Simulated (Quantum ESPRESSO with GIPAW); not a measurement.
# YCl3: reducing one 35Cl shielding tensor by hand

A GIPAW calculation (PBEsol, plane-wave PAW, Quantum ESPRESSO with GIPAW in a patched development version; no macroscopic shape term) gives this shielding tensor, in ppm and Cartesian axes, for one Cl site of YCl3 (atom 7; bound to Y2; site symmetry m):

```
    476.61        0.00       44.76
      0.00      614.67        0.00
     23.51        0.00      537.44
```

The cell is the C2/m form of a database entry, atoms relaxed, static and at 0 K.

Shifts follow from reference lines fitted to measured solids with this functional and these files. 35Cl: δ = (909.6 − σ) / 1.084, zero at aqueous Cl-, fitted to 5 measured values, from AlCl3, CuCl, KCl, LiCl and NaCl, with a scatter of 4.3 ppm r.m.s., with σ taken with the shape term of a sphere (6.9 ppm here). Kinds of site that fitted badly were split off after the misses were seen, so the scatter is that of the points kept.

**Task.** Find the isotropic shielding, the principal values, span and skew, and the reduced anisotropy and asymmetry, and turn them into shifts.

1. The isotropic value is a third of the trace: (476.61 + 614.67 + 537.44) / 3 = 542.9 ppm.

2. Line positions depend to first order on the symmetric part alone, (σ + σᵀ)/2. The antisymmetric part, at most 10.6 ppm here, drops out. Less the isotropic value, the symmetric part is

```
    -66.30        0.00       34.14
      0.00       71.76        0.00
     34.14        0.00       -5.47
```

3. For this traceless matrix D, let p = tr(D²)/6 = 1984 and q = det(D)/2 = -28805. With φ = arccos(q / p^(3/2)) / 3 = 36.34°, the eigenvalues are 2√p cos(φ + 120°·m): 71.8, 9.8 and -81.6. So σ11 = 461.3, σ22 = 552.7 and σ33 = 614.7 ppm.

4. Span Ω = σ33 − σ11 = 153.4 ppm. Skew κ = 3(σ_iso − σ22)/Ω = -0.19.

5. In the Haeberlen order, zz is the value farthest from σ_iso (461.3), yy the nearest (552.7). The reduced anisotropy is σ_zz − σ_iso = -81.6 ppm and η = (σ_yy − σ_xx)/(σ_zz − σ_iso) = 0.76.

6. On the shift scale δ = (909.6 − σ − 6.9) / 1.084: δ_iso = 331.9 ppm, δ11 = 407.2, δ22 = 322.8, δ33 = 265.7 ppm. From the shielding alone, a static powder pattern of a rigid site has its edges at δ11 and δ33 and its peak at δ22; the quadrupolar coupling of this nucleus reshapes it and can swamp it. The line's scatter, 4.3 ppm, is the least error to expect on δ_iso. The slope was fitted to isotropic values, so its use on principal values is an assumption. The sphere's term is a rough estimate taken as isotropic; its anisotropy can move the principal values by a few ppm, most in hexagonal and trigonal cells, where this build's susceptibility is unreliable.

Wall times in the study that this comes from, which may hold more runs than are used here (PBEsol, YCl3, 8 atoms, k-mesh 3×3×3, cutoff 55 Ry), all on 4 MPI ranks of Arm Neoverse V1, shared host:

| program | run | wall time |
| --- | --- | --- |
| Quantum ESPRESSO | SCF | 60 s |
| Quantum ESPRESSO's gipaw.x | NMR shieldings | 9 min |

Each time is that of one step. Some steps read the files of earlier runs, which need not all be listed here.

[Banner, clock, file and message-heading lines were taken out of the pw.x and gipaw.x logs.]

[Logs are printed without paths, hosts, clocks, repeated set-up lines and the standing remarks that a program may print on its own settings, such as how far it seeks lower states.]

[Hosts, paths, dates, database ids (printed as entryN), source tags and the programs' standing remarks are cut or masked in the printed files.]

[This study's Quantum ESPRESSO runs used a patched development version (8.0dev).]
